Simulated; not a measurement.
**BeS: converging an optical spectrum**

Numerical settings are varied one series at a time, to find where the response of BeS stops changing and what that costs.

Program: an electronic-structure code. Level of theory: DFT, PBE, plane-wave PAW, default files, scalar-relativistic, independent-particle optical response without local fields. Results are calculated unless marked as measured.

The database entry behind the starting cell differs from later determinations by our own check (0.1 to 0.3 % short, probably kX units), so it need not match the best structure at ambient conditions.

## 1. The structure

It takes space group F-43m (No. 216, cubic). Conventional cell: a = 4.850 Å, b = 4.850 Å, c = 4.850 Å, α = 90.00°, β = 90.00°, γ = 90.00°. S has 4 Be at 2.10 Å nearest. Nearest to Be lie 4 S at 2.10 Å. Farther neighbours and most contacts between anions are not listed.

Structure file:

```cif
data_structure
_symmetry_space_group_name_H-M 'P 1'
_symmetry_Int_Tables_number 1
_cell_length_a 3.4295
_cell_length_b 3.4295
_cell_length_c 3.4295
_cell_angle_alpha 60.000
_cell_angle_beta 60.000
_cell_angle_gamma 60.000
_cell_volume 28.52
loop_
_atom_site_label
_atom_site_type_symbol
_atom_site_fract_x
_atom_site_fract_y
_atom_site_fract_z
_atom_site_occupancy
S1 S 0.75000 0.75000 0.75000 1
Be2 Be 0.00000 0.00000 0.00000 1
```

## 2. Ground state and bands

First the ground state: is it a metal or has it a gap?

File input.yaml:

```yaml
crystal:
  lattice:
    - [0.0, 2.425, 2.425]
    - [2.425, 0.0, 2.425]
    - [2.425, 2.425, 0.0]
  atoms:
    - { symbol: S, position: [0.75, 0.75, 0.75] }
    - { symbol: Be, position: [0.0, 0.0, 0.0] }
kpoints:
  mp_grid: { grid: [8, 8, 8] }
  band_path:
    path:
      - [[0.0, 0.0, 0.0], [0.5, 0.0, 0.5], [0.5, 0.25, 0.75], [0.375, 0.375, 0.75], [0.0, 0.0, 0.0], [0.5, 0.5, 0.5], [0.625, 0.25, 0.625], [0.5, 0.25, 0.75], [0.5, 0.5, 0.5], [0.375, 0.375, 0.75]]
      - [[0.625, 0.25, 0.625], [0.5, 0.0, 0.5]]
    npoints: 5
scf:
  occupations: { method: fermi_dirac, width: 0.05 }
  n_extra_bands: 6
hamiltonian:
  xc: pbe
  pseudopotentials: { kind: paw }
output:
  forces: true
  stress: true
  populations: true
  write_bands: true
```

The run is started by

```sh
> dft run input.yaml --threads 4 --pin off --max-ram 8192MiB --backend cpu --events-out ev --progress --plain --runs-dir out
```

What it wrote:

```text
[...]
Crystal: 2 atoms, lattice volume = 28.521 Å³
Basis set: ecut = 420 eV, 537 PW (Γ), exchange–correlation on 48×48×48 points (8 copies of the dense FFT grid, shifted against one another)
Bands: 10, of which v1, the nominal top of the filled ones, is band 4 counted from 1 (3 counted from 0)
[...]
Space group: F-43m (ITA 216), of the structure as read, at distance tolerance 3.1e-5 Å
k-points: 29 of 512 (time reversal used)
[...]
preconditioner: auto → none  [insulator: Δε(μ)=3.109 eV  Ē_g=14.675 eV  σ=0.050 eV  W_gap=1.00  n_scr=0 (ndim 8)  ℏωp=19.7 eV  f_vac=0.000  D(μ)=0.00/eV (n_scr^D=0)  ε∞_Penn≈2.8]
[...]
SCF 1 converged in 6 iterations: F = -996.963258 eV  dr2 = 2.56e-10
[...]
SCF converged after 6 iterations
Free energy (F): -996.963258 eV
[...]
Fermi energy:    6.898035 eV
[...]
```

It took 0.62 s on 4 threads of Arm Neoverse V1, shared host; peak memory 0.28 GiB.

There is a gap, 3.11 eV on the path, so no carriers' term is needed. The cell is left with a pressure of 1.5 GPa, as it stands unrelaxed at this level.

## 3. Spectrum

With the density converged, the vertical transitions are summed over the zone.

input.yaml, the sections that differ from step 2:

```yaml
kpoints:
  mp_grid: { grid: [8, 8, 8] }
scf:
  occupations: { method: fixed }
output:
  optics:
    e_range: [0, 15]
    de: 0.05
    sigma: 0.15
    nscf_kmesh: { grid: [12, 12, 12] }
    bands: { spectra_wanted_up_to: 15 }
# crystal, hamiltonian: as in step 2
```

What it wrote:

```text
[...]
Crystal: 2 atoms, lattice volume = 28.521 Å³
Basis set: ecut = 420 eV, 537 PW (Γ)
Bands: 8, of which v1, the nominal top of the filled ones, is band 4 counted from 1 (3 counted from 0)
[...]
k-points: 29 of 512 (time reversal used)
[...]
SCF 1 converged in 8 iterations: F = -996.963261 eV  dr2 = 1.30e-12
[...]
SCF converged after 8 iterations
Free energy (F): -996.963261 eV
[...]
Fermi energy:    5.339949 eV
[...]
(head of the table of spectra)
# eps_inf(xx yy zz) = 5.724353 5.724353 5.724353
# eps_inf_bands = all
# eps_inf_summed_bands(xx yy zz) = 5.711412 5.711412 5.711412
# eps_inf_completed(xx yy zz) = 5.724353 5.724353 5.724353
# k_sum = mesh_cells
# eps2_relative_error = 0.0006
# eps_inf_relative_error = 0.0040
# f_sum_n_eff(xx yy zz) = 6.807366 6.807366 6.807366 of n_electrons = 8.000000
# f_sum_n_eff_momentum_only(xx yy zz) = 8.880858 8.880858 8.880858
# n_bands = 16
# n_bands_set_by = photon_energy
# valid_up_to_ev = 23.381462
# evaluated_top_ev = 43.000000
# all_electron_strengths = true
# band_completion = completed
# lanczos_steps = 5
# wanted_up_to_ev = 15.000000
# change_inside_cells = 0.0000 (estimated)
```

The job ended after 3.9 s (4 threads; peak memory 0.43 GiB).

The Im ε, any direction by photon energy; read off at these points:

photon energy (eV), Im ε, any direction and a bar:
```
      5.0        0.0 
      5.5        0.4 
      6.0        9.2 ###########
      6.5       16.3 ####################
      7.0       24.5 ##############################
      7.5       14.1 #################
      8.0       10.9 #############
      8.5        8.5 ##########
      9.0        6.2 ########
      9.5        4.6 ######
     10.0        3.5 ####
     10.5        2.7 ###
     11.0        2.2 ###
     11.5        2.3 ###
     12.0        1.9 ##
     12.5        1.7 ##
     13.0        1.5 ##
     13.5        1.2 #
     14.0        1.0 #
     14.5        0.9 #
     15.0        0.8 #
```

The Im ε, any direction has its highest peak at 6.95 eV. 

## 4. K-mesh of the sum at mesh points

A plain sum over mesh points converges slowly, because sharp features of the joint density of states are sampled at few places.

Edit input.yaml of step 3 so:

```diff
@@ -20,3 +20,4 @@
     sigma: 0.15
-    nscf_kmesh: { grid: [12, 12, 12] }
+    nscf_kmesh: { grid: [5, 5, 5] }
+    kdotp_interpolation: "off"
     bands: { spectra_wanted_up_to: 15 }
```

The other runs of the series differ from it in this setting alone.

| k-mesh of the sum at mesh points | electronic dielectric constant ε∞, mean over x, y and z (by symmetry where fewer were run) | against the last (%) | curve against the last (%) | time | memory (GiB) |
| --- | --- | --- | --- | --- | --- |
| 5×5×5 | 6.102 | +6.59 | 67.3 | 1.1 s | 0.26 |
| 6×6×6 | 5.878 | +2.68 | 49.5 | 1.1 s | 0.26 |
| 9×9×9 | 5.734 | +0.16 | 23.2 | 1.4 s | 0.27 |
| 12×12×12 | 5.725 | +0.01 | 17.7 | 1.7 s | 0.28 |
| 15×15×15 | 5.725 | +0.00 | 12.5 | 2.3 s | 0.3 |
| 21×21×21 | 5.725 | +0.00 | 0.0 | 4.2 s | 0.37 |

The curve's departure is the area between Im ε of a run and of the last, over the area under the last, as far as both reach. Times are for 4 threads of Arm Neoverse V1, shared host.

The Im ε has structure finer than the step of the table below, so its rows give means over 0.5 eV, whole bins alone (the curve runs from 0 to 15 eV). Peaks (eV: height): 5×5×5 5.95: 25.1, 6.85: 47.8, 7.60: 17.2, 9.50: 10.2, 10.70: 13.2; 12×12×12 6.90: 24.8, 7.55: 19.4; 21×21×21 6.95: 24.7.

The runs together. Im ε against photon energy; means over each step:

```
photon energy (eV)   5×5×5  12×12×12  21×21×21
               5.0  2.1e-4    3.0e-5    4.4e-5
               5.5    2.60      1.08      1.01
               6.0    15.5      8.67      8.90
               6.5    22.0      16.7      16.5
               7.0    26.8      20.0      22.1
               7.5    9.53      17.4      13.7
               8.0    2.51      10.7      11.1
               8.5    3.34      6.44      8.65
               9.0    2.94      5.96      6.66
               9.5    7.57      6.66      4.14
              10.0    4.14      3.61      3.69
              10.5    8.88      1.70      2.83
              11.0    4.33      1.81      2.12
              11.5    1.25      2.87      2.48
              12.0    1.94      2.30      1.88
              12.5    1.08      1.36      1.55
              13.0   0.365      1.66      1.69
              13.5   0.567      1.15      1.11
              14.0   0.683     0.941      1.02
              14.5    1.56     0.862     0.885
```

From 9×9×9 on, the result stays within 1 % of the last run, at 33 % of its time. The curve still moves by 13 % between the last two runs.

## 5. K-mesh with k·p interpolation

Interpolation inside the mesh's cells should converge on much coarser meshes.

Edit input.yaml of step 4 so:

```diff
@@ -20,4 +20,3 @@
     sigma: 0.15
-    nscf_kmesh: { grid: [5, 5, 5] }
-    kdotp_interpolation: "off"
+    nscf_kmesh: { grid: [6, 6, 6] }
     bands: { spectra_wanted_up_to: 15 }
```

The other runs of the series differ from it in this setting alone.

```csv
k-mesh with k·p interpolation,"electronic dielectric constant ε∞, mean over x, y and z (by symmetry where fewer were run)",against the last (%),main peak (eV),curve against the last (%),time,memory (GiB)
6×6×6,5.723,-0.02,6.94,0.1,1.6 s,0.36
10×10×10,5.724,-0.01,6.94,0.0,3 s,0.4
12×12×12,5.724,-0.01,6.94,0.0,3.9 s,0.43
18×18×18,5.725,+0.00,6.94,0.0,5.2 s,0.52
```

Times are for 4 threads of Arm Neoverse V1, shared host.

The runs together. Im ε against photon energy; read off at these points:

| photon energy (eV) | 6×6×6 | 12×12×12 | 18×18×18 |
| --- | --- | --- | --- |
| 5.0 | 0 | 0 | 0 |
| 5.5 | 0.376 | 0.379 | 0.377 |
| 6.0 | 9.22 | 9.21 | 9.21 |
| 6.5 | 16.3 | 16.3 | 16.3 |
| 7.0 | 24.5 | 24.5 | 24.5 |
| 7.5 | 14.1 | 14.1 | 14.1 |
| 8.0 | 11.0 | 10.9 | 11.0 |
| 8.5 | 8.52 | 8.51 | 8.51 |
| 9.0 | 6.18 | 6.18 | 6.18 |
| 9.5 | 4.61 | 4.61 | 4.61 |
| 10.0 | 3.51 | 3.51 | 3.51 |
| 10.5 | 2.71 | 2.70 | 2.70 |
| 11.0 | 2.25 | 2.25 | 2.25 |
| 11.5 | 2.29 | 2.29 | 2.29 |
| 12.0 | 1.88 | 1.89 | 1.89 |
| 12.5 | 1.72 | 1.72 | 1.72 |
| 13.0 | 1.53 | 1.54 | 1.54 |
| 13.5 | 1.20 | 1.20 | 1.20 |
| 14.0 | 1.00 | 1.00 | 1.00 |
| 14.5 | 0.855 | 0.855 | 0.856 |
| 15.0 | 0.798 | 0.800 | 0.799 |

Even the cheapest run, 6×6×6, lies within 1 % of the last. The whole curve is within 5 % from 6×6×6 on.

## 6. Number of bands

Each empty band adds transitions at higher energy and a little to the static response.

Edit input.yaml of step 5 so:

```diff
@@ -20,3 +20,3 @@
     sigma: 0.15
-    nscf_kmesh: { grid: [6, 6, 6] }
-    bands: { spectra_wanted_up_to: 15 }
+    nscf_kmesh: { grid: [12, 12, 12] }
+    bands: { spectra_wanted_up_to: 6 }
```

The other runs of the series differ from it in this setting alone.

```csv
number of bands,ε∞ from the summed bands alone,against the last (%),main peak (eV),time,memory (GiB)
9 bands,5.612,-1.89,6.94,2.6 s,0.36
12 bands,5.7,-0.35,6.94,3.2 s,0.39
16 bands,5.711,-0.15,6.94,3.9 s,0.43
23 bands,5.717,-0.06,6.94,5 s,0.46
35 bands,5.72,+0.00,6.94,7.2 s,0.51
```

Times are for 4 threads of Arm Neoverse V1, shared host.

The Im ε has structure finer than the step of the table below, so its rows give means over 0.5 eV, whole bins alone (the curve runs from 0 to 8.1 eV). Peaks (eV: height): 9 bands 6.95: 25.1; 16 bands = 35 bands 6.95: 25.1.

The runs together. Im ε against photon energy; means over each step:

| photon energy (eV) | 9 bands | 16 bands = 35 bands |
| --- | --- | --- |
| 5.0 | 4.8e-5 | 4.8e-5 |
| 5.5 | 0.995 | 0.996 |
| 6.0 | 8.87 | 8.87 |
| 6.5 | 16.5 | 16.5 |
| 7.0 | 21.9 | 21.9 |
| 7.5 | 14.1 | 14.1 |

From 12 bands on, the result stays within 1 % of the last run, at 45 % of its time. With the program's estimate for the higher bands added, the runs give 5.724 to 5.727, so the estimate removes most of this error.

## 7. Basis size

The basis has to describe filled and empty states alike.

Edit input.yaml of step 6 so:

```diff
@@ -15,2 +15,4 @@
   pseudopotentials: { kind: paw }
+basis:
+  ecutwfc: 230.0
 output:
@@ -21,2 +23,2 @@
     nscf_kmesh: { grid: [12, 12, 12] }
-    bands: { spectra_wanted_up_to: 6 }
+    bands: { spectra_wanted_up_to: 15 }
```

The other runs of the series differ from it in this setting alone.

```
basis size  electronic dielectric constant ε∞, mean over x, y and z (by symmetry where fewer were run)  against the last (%)  main peak (eV)  curve against the last (%)   time  memory (GiB)
    230 eV                                                                                       5.684                 -0.72            6.99                         4.1    3 s           0.4
    290 eV                                                                                       5.714                 -0.19            6.95                         1.1  3.2 s          0.41
    360 eV                                                                                       5.723                 -0.03            6.94                         0.1  3.7 s          0.42
    420 eV                                                                                       5.724                 -0.00            6.94                         0.0  3.9 s          0.43
    520 eV                                                                                       5.724                 -0.00            6.94                         0.0  4.6 s          0.44
    670 eV                                                                                       5.725                 +0.00            6.94                         0.0  5.4 s          0.46
```

Times are for 4 threads of Arm Neoverse V1, shared host.

Even the cheapest run, 230 eV, lies within 1 % of the last. The whole curve is within 5 % from 230 eV on.

## 8. K-mesh of the static perturbation run

This series holds local fields and the functional's kernel, unlike the sums above. Perturbation theory needs no empty bands, but the field response converges with the mesh more slowly than the energy.

input.yaml, the sections that differ from step 7:

```yaml
kpoints:
  mp_grid: { grid: [5, 5, 5] }
dielectric:
  field_mesh: kpoints
# crystal, scf, hamiltonian: as in step 7
# basis: removed
# output: removed
```

The other runs of the series differ from it in this setting alone.

```
k-mesh of the static perturbation run  electronic dielectric constant ε∞, mean over x, y and z (by symmetry where fewer were run)  against the last (%)    time  memory (GiB)
                                5×5×5                                                                                       5.114                 -2.96  0.99 s          0.28
                                6×6×6                                                                                         5.2                 -1.32   1.1 s           0.3
                                8×8×8                                                                                       5.257                 -0.24   1.9 s          0.33
                             11×11×11                                                                                        5.27                 +0.00     4 s           0.4
```

Times are for 4 threads of Arm Neoverse V1, shared host.

From 8×8×8 on, the result stays within 1 % of the last run, at 47 % of its time.

## 9. What came out

* k-mesh of the sum at mesh points: 9×9×9 (5.734, 1.4 s)
* k-mesh with k·p interpolation: 6×6×6 (5.723, 1.6 s)
* number of bands: 12 bands (5.700, 3.2 s)
* basis size: 230 eV (5.684, 3 s)
* k-mesh of the static perturbation run: 8×8×8 (5.257, 1.9 s)

In words: Settings that hold the static response within 1 %: k-mesh of the sum at mesh points: 9×9×9; k-mesh of the static perturbation run: 8×8×8; number of bands (summed bands alone): 12 bands; basis size: 230 eV; k-mesh with k·p interpolation: 6×6×6. The static response is most sensitive to the k-mesh of the sum at mesh points, where the cheapest run is off by 6.6 %. For the whole curve within 5 %: k-mesh with k·p interpolation: 6×6×6; basis size: 230 eV. Converging each setting alone doesn't prove that they hold together. Convergence concerns the numerics only. In the base spectrum excitons and phonon-assisted transitions are missing, and so are local fields; PBE gaps are as a rule too small, which pulls the onset down and ε∞ up. In the base run ε includes the program's bounded estimate of what the bands above those summed add.

[Logs are printed without paths, hosts, clocks, repeated set-up lines and the standing remarks that a program may print on its own settings, such as how far it seeks lower states.]

[Hosts, paths, dates, database ids (printed as entryN), source tags and the programs' standing remarks are cut or masked in the printed files.]
